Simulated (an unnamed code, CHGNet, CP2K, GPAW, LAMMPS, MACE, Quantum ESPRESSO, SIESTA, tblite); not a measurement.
## Running glassy 25SiO2-50B2O3-12CaO-12Na2O (mol %) (62 atoms) with GPAW

Aim: run glassy 25SiO2-50B2O3-12CaO-12Na2O (mol %) (62 atoms) in GPAW and see how near its forces come to a plane-wave reference.

Method: the method is named at each step, in GPAW 26.7.0.

**1. Set-up**

The cell holds 62 atoms: 4 Si, 16 B, 2 Ca, 4 Na and 36 O. Its edges and angles: a = 8.940 Å, b = 8.940 Å, c = 8.940 Å, α = 90.0°, β = 90.0°, γ = 90.0°. 62 atoms (4 Si, 16 B, 2 Ca, 4 Na, 36 O) placed at random at 2.2 g/cm³, melted at 3000 K for 20 ps at fixed volume with the Buckingham and Coulomb pair potential of Guillot and Sator (Geochim. Cosmochim. Acta 71, 1249 (2007)) with the boron terms of Wang et al. (J. Non-Cryst. Solids 498, 294 (2018)). Quenched from 3000 K to 300 K at 20 K/ps and fixed volume, held 10 ps at zero pressure.

The yardstick, on the same geometry:

```
method                                           : Kohn-Sham DFT, PBE, SSSP efficiency 1.3.0 pseudopotentials, plane waves (Quantum ESPRESSO 7.5); sssp-pbe-1.3.0-efficiency, cutoffs 60/480 Ry, Γ point
r.m.s. force component                           : 1.039 eV/Å
longest force                                    : 4.019 eV/Å
pressure                                         : -1.005 GPa
gap (highest filled to lowest empty level) : 3.773 eV
time                                             : 2.6 min on 2 MPI ranks of Arm Neoverse V1, shared host
CPU time                                         : 5.3 min
```

**2. PBE, LCAO dzp, h 0.18 Å**

Method: Kohn-Sham DFT, PBE, PAW, atomic orbitals (dzp).

The input, run.py:

```python
import numpy as np
from ase.io import read
from gpaw import GPAW, FermiDirac

atoms = read("structure.xyz")
atoms.calc = GPAW(
    mode="lcao",
    basis="dzp",
    h=0.18,
    xc="PBE",
    kpts={"size": (1, 1, 1), "gamma": True},
    occupations=FermiDirac(0.05),
    maxiter=200,
    symmetry={"point_group": False},
    txt="gpaw.txt",
)
energy = atoms.get_potential_energy(force_consistent=True)
forces = atoms.get_forces()
print(f"energy {energy:.6f} eV")
print("forces (eV/A)")
for i, (a, f) in enumerate(zip(atoms, forces)):
    print(f"{i:4d} {a.symbol:2s} {f[0]:10.5f} {f[1]:10.5f} {f[2]:10.5f}")
print(f"Fermi level {atoms.calc.get_fermi_level():.4f} eV")
for k in range(len(atoms.calc.get_ibz_k_points())):
    for s in range(atoms.calc.get_number_of_spins()):
        e = atoms.calc.get_eigenvalues(kpt=k, spin=s)
        n = np.searchsorted(e, atoms.calc.get_fermi_level())
        print(f"k {k} spin {s} levels about the Fermi level:", np.round(e[max(n - 6, 0):n], 4).tolist(), "|", np.round(e[n:n + 6], 4).tolist())
```

The input, structure.xyz:

```xyz
62
Lattice="8.94046 0.00000 0.00000 0.00000 8.94046 0.00000 0.00000 0.00000 8.94046" Properties=species:S:1:pos:R:3 pbc="T T T"
Si 4.01874 4.11690 4.74765
Si 8.77122 8.30712 6.68344
Si 1.09521 4.06344 0.86070
Si 5.53790 2.66551 8.16488
B 3.86737 6.27513 2.92138
B 6.10705 6.11599 1.40937
B 8.74359 5.40540 5.61005
B 0.28744 2.43467 3.23305
B 8.32768 6.20772 2.91039
B 4.05700 1.92139 2.95294
B 5.29114 8.56773 3.90573
B 3.19925 2.24280 0.66901
B 7.77489 0.35869 4.07166
B 8.35593 2.31245 8.86438
B 1.47035 7.01075 1.52033
B 1.52041 3.44056 5.38672
B 1.38166 0.39910 8.69656
B 6.13593 5.09964 6.56605
B 5.00505 0.56262 6.59332
B 6.12940 7.54485 7.92849
Ca 4.00622 8.53635 0.99516
Ca 8.08092 5.68542 8.31347
Na 2.21840 7.32161 4.83992
Na 3.91002 5.51725 8.40680
Na 7.52447 8.71194 1.16539
Na 6.70400 3.89545 3.81704
O 4.88963 5.66396 1.99283
O 8.29344 0.17720 5.32798
O 5.05807 1.89305 6.83123
O 5.91581 6.46494 7.01361
O 0.28279 1.28313 0.22691
O 4.75194 0.70683 3.03618
O 5.13138 0.02244 5.31761
O 0.99722 2.63261 4.41382
O 4.55481 7.38196 3.59317
O 2.90404 3.38155 5.66396
O 0.06035 6.76158 6.15792
O 2.76153 6.88192 2.12184
O 3.29080 5.30151 3.83331
O 4.52495 3.01392 3.65146
O 7.50811 4.87443 6.20209
O 7.54316 8.06698 7.74047
O 1.42359 8.07198 0.55252
O 6.99904 2.06507 8.58141
O 1.05336 5.70026 0.89601
O 8.89316 3.58933 8.72571
O 2.93596 1.95698 2.09484
O 2.63171 1.06910 8.90988
O 2.49260 3.44798 0.33437
O 5.27603 4.71806 5.51492
O 0.34287 7.13914 2.55921
O 5.96651 6.95255 0.32874
O 8.25142 1.40052 3.28097
O 7.34021 5.85564 1.97110
O 0.87411 4.53317 5.95166
O 6.77150 8.44319 3.60578
[... 2 atom lines left out ...]
O 5.77303 4.21614 7.79259
O 1.16047 0.06196 7.29184
O 5.23562 8.62450 7.66600
O 0.44363 3.35088 2.17951
```

The run is started by

```
> OMP_NUM_THREADS=1 python run.py > output.txt
```

The log of the run:

```text
energy -441.990273 eV
forces (eV/A)
   0 Si   -1.46493    0.82119   -1.18009
   1 Si   -1.24786   -0.47674   -1.33054
   2 Si    1.88802   -0.62213    1.27442
   3 Si    0.72456   -0.05831   -0.02588
   4 B     0.56838    0.75605    0.19849
   5 B    -2.99482   -0.25213    2.89279
   6 B    -1.75596    0.60612   -1.46949
   7 B     0.77496    0.35697    1.07951
   8 B     2.42882    0.21725    2.45140
   9 B    -0.47592   -1.12991   -0.45641
  10 B    -0.12586    0.15876    1.09774
  11 B    -2.26723   -0.85252    0.72624
  12 B    -0.69014   -1.08161    0.95302
  13 B     0.16995   -1.89915   -0.99064
  14 B    -1.06830    0.23065    0.77991
  15 B     0.33806    2.04618   -0.64930
  16 B     0.17236    0.33887    1.22601
  17 B     0.34438    0.74101    0.45771
  18 B     2.02140   -2.36977   -2.55486
  19 B     0.83683   -0.45405   -3.89339
  20 Ca   -0.78505    0.54749    0.59842
  21 Ca    0.07659    0.37994   -0.67492
  22 Na    0.02882   -0.14040   -0.36953
  23 Na   -0.14468   -0.49980    0.18409
[...]
54 O     1.14286   -0.91996    0.29766
  55 O     0.52957    0.49407   -0.77658
  56 O    -1.17339   -0.15574   -1.79052
  57 O     0.61610   -0.11072    0.22452
  58 O     0.02619    1.64597    0.77062
  59 O     0.18392   -0.17061   -0.92915
  60 O    -1.64529    0.28463    2.42314
  61 O    -1.10137   -1.24824    2.27322
Fermi level 4.0183 eV
k 0 spin 0 levels about the Fermi level: [1.9727, 2.0898, 2.1355, 2.2659, 2.3659, 2.5855] | [6.289, 6.6914, 7.2041, 7.4511, 7.6897, 7.8488]
```

gpaw.txt:

```text
Input parameters:
  mode=LCAO(),
  basis={'default': 'dzp'},
  h=0.18,
  kpts=MonkhorstPack(size=(1, 1, 1), gamma=True),
  maxiter=200,
  occupations=Occupations(name='fermi-dirac', width=0.05, fixmagmom=False),
  symmetry=Symmetry(point_group=False),
  xc=XC(name='PBE')
Unit cell  # Å
| periodic |        x |        y |        z |  lengths |    angles |
|----------|----------|----------|----------|----------|-----------|
|      yes | 8.940460 | 0.000000 | 0.000000 | 8.940460 | 90.000000 |
|      yes | 0.000000 | 8.940460 | 0.000000 | 8.940460 | 90.000000 |
|      yes | 0.000000 | 0.000000 | 8.940460 | 8.940460 | 90.000000 |
Number of symmetries: 1
Symmetry operations  # r_c * U_cc + t_c -> r_c
|   | kind |            matrix            |
|---|------|------------------------------|
| 0 |  E   |  1, 0, 0,  0, 1, 0,  0, 0, 1 |
BZ-sampling:
  Number of BZ points: 1
  Number of IBZ points: 1
  Monkhorst-Pack size: [1, 1, 1]
  Monkhorst-Pack shift: [0, 0, 0]
[... lines left out ...]
Reference energy: -170424.073373  # eV
eigensolver:
density mixing:
  MSR1-Mixer
occupation numbers:
  Fermi-Dirac:
    width: 0.0500  # eV
FastPoissonSolver using
    Stencil: 6*3+1=19 point O(h^6) finite-difference Laplacian
xc functional:
  name: PBE with 2 nearest neighbor stencil
interpolation: tri-quintic # 5. degree polynomial
convergence criteria:
- Maximum [total energy] change in last 3 cyles: 0.0005 eV / valence electron
- Maximum integral of absolute [dens]ity change: 0.0001 electrons / valence electron
- Maximum integral of absolute [eigenst]ate change: 4e-08 eV^2 / valence electron
maximum number of iterations: 200
SCF iterations
|iter     |      energy | eigst |  dens |
|---------|-------------|-------|-------|
|iter:   1| -465.179379 |      c|       |
|iter:   2| -459.245940 |      c| -0.90 |
|iter:   3| -441.665402 |      c| -0.94 |
|iter:   4| -441.900844 |      c| -1.56 |
|iter:   5| -442.000761 |      c| -1.86 |
|iter:   6| -441.990570c|      c| -2.59 |
|iter:   7| -441.990305c|      c| -3.17 |
|iter:   8| -441.990278c|      c| -3.63 |
|iter:   9| -441.990273c|      c| -4.14c|
Converged in 9 steps
Energy contributions relative to reference atoms: (reference = -170424.073373)
Energy contributions:
  Kinetic:         419.349938
  Coulomb:        -393.309598
  Zero:              8.925267
  External:          0.000000
  Xc:             -476.955880
  Entropy:          -0.000000
  Spinorbit:         0.000000
  ----------------------------
  Free energy:    -441.990273
  Extrapolated:   -441.990273
dipole moment: (14.726240, -28.478149, 31.390747)  # |e|*Ang
Fermi level: 4.018
Eigenvalues  # (at kpt = [0.000, 0.000, 0.000])
| band index |      eig [eV] | occ [0-2] |
|------------|---------------|-----------|
|          0 |       -37.178 |     2.000 |
|        ... |               |           |
|        156 |         1.830 |     2.000 |
|        157 |         1.928 |     2.000 |
[...]
|        171 |         8.047 |     0.000 |
|        ... |               |           |
|        200 |        11.437 |     0.000 |
Gap: 3.704 eV
Transition (v -> c):
  (s=0, k=0, n=163, [0.00, 0.00, 0.00]) -> (s=0, k=0, n=164, [0.00, 0.00, 0.00])
No difference between direct/indirect transitions
```

Banners, paths, timers and routine set-up lines are dropped from the logs unmarked, and long logs keep their key lines alone; longer cuts are marked.

Numbers from this run, and their distance from the reference:

| Property | Result |
| --- | --- |
| r.m.s. force component | 1.109 eV/Å |
| r.m.s. difference of force components | 216 meV/Å |
| longest difference of force vectors | 797.6 meV/Å |
| force difference over r.m.s. force | 20.78 % |
| slope of forces against the reference's | 1.048 |
| correlation of force components | 0.9819 |
| gap (highest filled to lowest empty level) | 3.704 eV |
| gap difference | -0.0696 eV |

Length of the force difference by element (eV/Å):

```tsv
element	atoms	mean	most
B	16	0.15	0.22
Ca	2	0.075	0.081
Na	4	0.024	0.032
O	36	0.44	0.80
Si	4	0.22	0.33
```

Levels nearest the highest filled one (eV from it): -0.61, -0.50, -0.45, -0.32, -0.22, 0.00, 3.70, 4.11, 4.62, 4.87, 5.10, 5.26.

Local excerpt of 15 atoms (numbers count through the whole input) about Ca22, one of the 2 Ca atoms; x, y, z are measured from there.

```tsv
atom	x	y	z	distance (Å)	bonds	Fx	Fy	Fz (eV/Å)
Ca22	0.00	0.00	0.00	0.00	9	0.08	0.38	-0.67
O46	0.81	-2.10	0.41	2.29	3	-1.57	1.06	-1.24
O41	-0.57	-0.81	-2.11	2.33	4	0.50	-1.22	0.59
O45	1.91	0.01	1.52	2.45	3	-0.32	-1.62	-1.92
O42	-0.54	2.38	-0.57	2.51	4	-0.14	-0.03	2.34
O37	0.92	1.08	-2.16	2.58	4	1.71	-0.36	0.42
O30	-2.17	0.78	-1.30	2.64	4	-0.66	-0.36	-0.26
O52	-2.11	1.27	0.96	2.64	6	-0.03	1.13	0.98
B18	-1.94	-0.59	-1.75	2.68	4	0.34	0.74	0.46
O54	-0.74	0.17	2.60	2.71	4	-0.46	-1.02	-0.86
B20	-1.95	1.86	-0.38	2.72	4	0.84	-0.45	-3.89
O59	-2.31	-1.47	-0.52	2.79	4	0.03	1.65	0.77
B7	0.66	-0.28	-2.70	2.80	4	-1.76	0.61	-1.47
B6	-1.97	0.43	2.04	2.87	3	-2.99	-0.25	2.89
Si3	1.95	-1.62	1.49	2.94	4	1.89	-0.62	1.27
```

Atoms are counted from 1 here, from 0 in the log.

Forces lie 21 % from the reference's.

The forces add up to 0.80 eV/Å instead of zero, usually a sign of too coarse a grid.

**3. PBE, LCAO dzp, h 0.25 Å**

Method: Kohn-Sham DFT, PBE, PAW, atomic orbitals (dzp).

Edit run.py of step 2 so:

```diff
@@ -8,3 +8,3 @@
     basis="dzp",
-    h=0.18,
+    h=0.25,
     xc="PBE",
```

structure.xyz is that of step 2.

The log of the run:

```text
energy -421.837128 eV
forces (eV/A)
   0 Si   -1.47431    0.83546   -1.17104
   1 Si   -1.24136   -0.48798   -1.32219
   2 Si    1.88999   -0.58785    1.28467
   3 Si    0.72457   -0.04851   -0.02367
   4 B     0.57542    0.75734    0.18472
   5 B    -2.99538   -0.21473    2.90403
[...]
59 O     0.81462   -0.92464   -1.45063
  60 O    -1.87656    0.95821    2.89827
  61 O    -0.28131   -1.30441    2.87561
Fermi level 4.0458 eV
k 0 spin 0 levels about the Fermi level: [1.9841, 2.1051, 2.1466, 2.2777, 2.375, 2.5932] | [6.2926, 6.701, 7.2176, 7.4575, 7.701, 7.8591]
```

gpaw.txt:

```text
Input parameters:
  mode=LCAO(),
  basis={'default': 'dzp'},
  h=0.25,
  kpts=MonkhorstPack(size=(1, 1, 1), gamma=True),
  maxiter=200,
  occupations=Occupations(name='fermi-dirac', width=0.05, fixmagmom=False),
[... lines left out ...]
  Fermi-Dirac:
[... lines left out ...]
convergence criteria:
- Maximum [total energy] change in last 3 cyles: 0.0005 eV / valence electron
[... lines left out ...]
Converged in 9 steps
[... lines left out ...]
  Free energy:    -421.837128
[... lines left out ...]
Fermi level: 4.046
[... lines left out ...]
|        ... |               |           |
|        200 |        11.446 |     0.000 |
Gap: 3.699 eV
Transition (v -> c):
  (s=0, k=0, n=163, [0.00, 0.00, 0.00]) -> (s=0, k=0, n=164, [0.00, 0.00, 0.00])
No difference between direct/indirect transitions
```

Against the reference:

```yaml
r_m_s_force_component: 1.201 eV/Å
r_m_s_difference_of_force_components: 463.1 meV/Å
longest_difference_of_force_vectors: 1526 meV/Å
force_difference_over_r_m_s_force: 44.56 %
slope_of_forces_against_the_reference_s: 1.068
correlation_of_force_components: 0.9247
spacing_of_highest_filled_and_lowest_empty_level: 3.699 eV
gap_difference: -0.0737 eV
energy_less_the_same_level_run_s: 325.1 meV/atom
r_m_s_force_difference_from_the_same_level_run: 396.5 meV/Å
```

This is a coarse setting, run to see what it loses.

Against the first run (21 %), the force difference from the reference is 45 %: the grid matters here.

The difference per atom is largest on O (0.99 eV/Å on average, against 0.22 on Si). The forces add up to 6.1 eV/Å instead of zero, usually a sign of too coarse a grid.

**4. PBE, LCAO dzp, h 0.18 Å, other mixer settings**

Method: Kohn-Sham DFT, PBE, PAW, atomic orbitals (dzp).

Edit run.py of step 3 so:

```diff
@@ -2,3 +2,3 @@
 from ase.io import read
-from gpaw import GPAW, FermiDirac
+from gpaw import GPAW, FermiDirac, Mixer
 
@@ -8,3 +8,3 @@
     basis="dzp",
-    h=0.25,
+    h=0.18,
     xc="PBE",
@@ -12,2 +12,3 @@
     occupations=FermiDirac(0.05),
+    mixer=Mixer(0.1, 5, 50),
     maxiter=200,
```

structure.xyz is that of step 3.

The log of the run:

```text
energy -441.990274 eV
forces (eV/A)
   0 Si   -1.46522    0.82097   -1.17939
   1 Si   -1.24849   -0.47628   -1.33075
   2 Si    1.88829   -0.62238    1.27482
   3 Si    0.72428   -0.05905   -0.02639
   4 B     0.56850    0.75573    0.19782
   5 B    -2.99397   -0.25180    2.89242
[...]
59 O     0.18502   -0.16977   -0.92631
  60 O    -1.64500    0.28430    2.42192
  61 O    -1.10100   -1.24972    2.27436
Fermi level 4.0183 eV
k 0 spin 0 levels about the Fermi level: [1.9728, 2.09, 2.1357, 2.2661, 2.3661, 2.5855] | [6.2888, 6.691, 7.204, 7.4509, 7.6893, 7.8484]
```

gpaw.txt:

```text
Input parameters:
  mode=LCAO(),
  basis={'default': 'dzp'},
  h=0.18,
  kpts=MonkhorstPack(size=(1, 1, 1), gamma=True),
  maxiter=200,
[... lines left out ...]
  occupations=Occupations(name='fermi-dirac', width=0.05, fixmagmom=False),
[... lines left out ...]
  Fermi-Dirac:
[... lines left out ...]
convergence criteria:
- Maximum [total energy] change in last 3 cyles: 0.0005 eV / valence electron
[... lines left out ...]
Converged in 13 steps
[... lines left out ...]
  Free energy:    -441.990274
[... lines left out ...]
Fermi level: 4.018
[... lines left out ...]
|        ... |               |           |
|        200 |        11.437 |     0.000 |
Gap: 3.703 eV
Transition (v -> c):
  (s=0, k=0, n=163, [0.00, 0.00, 0.00]) -> (s=0, k=0, n=164, [0.00, 0.00, 0.00])
No difference between direct/indirect transitions
```

Compared with the plane-wave run:

```yaml
r_m_s_force_component: 1.109 eV/Å
r_m_s_difference_of_force_components: 215.9 meV/Å
longest_difference_of_force_vectors: 798.6 meV/Å
force_difference_over_r_m_s_force: 20.78 %
slope_of_forces_against_the_reference_s: 1.047
correlation_of_force_components: 0.9819
spacing_of_highest_filled_and_lowest_empty_level: 3.703 eV
gap_difference: -0.0698 eV
energy_less_the_same_level_run_s: 0 meV/atom
r_m_s_force_difference_from_the_same_level_run: 1.079 meV/Å
```

Against the first run (21 %), the force difference from the reference is 21 % (13 SCF steps against 9): another solver or mixer reaches the same state.

The forces add up to 0.80 eV/Å instead of zero, usually a sign of too coarse a grid.

(Part 1 of 2 ends here.)

[Also dropped from logs without a mark: logging warnings of Python, and SIESTA's first energy breakdown and zero terms.]

[Logs are printed without paths, hosts, clocks, repeated set-up lines and the standing remarks that a program may print on its own settings, such as how far it seeks lower states.]

[Hosts, paths, dates, database ids (printed as entryN), source tags and the programs' standing remarks are cut or masked in the printed files.]
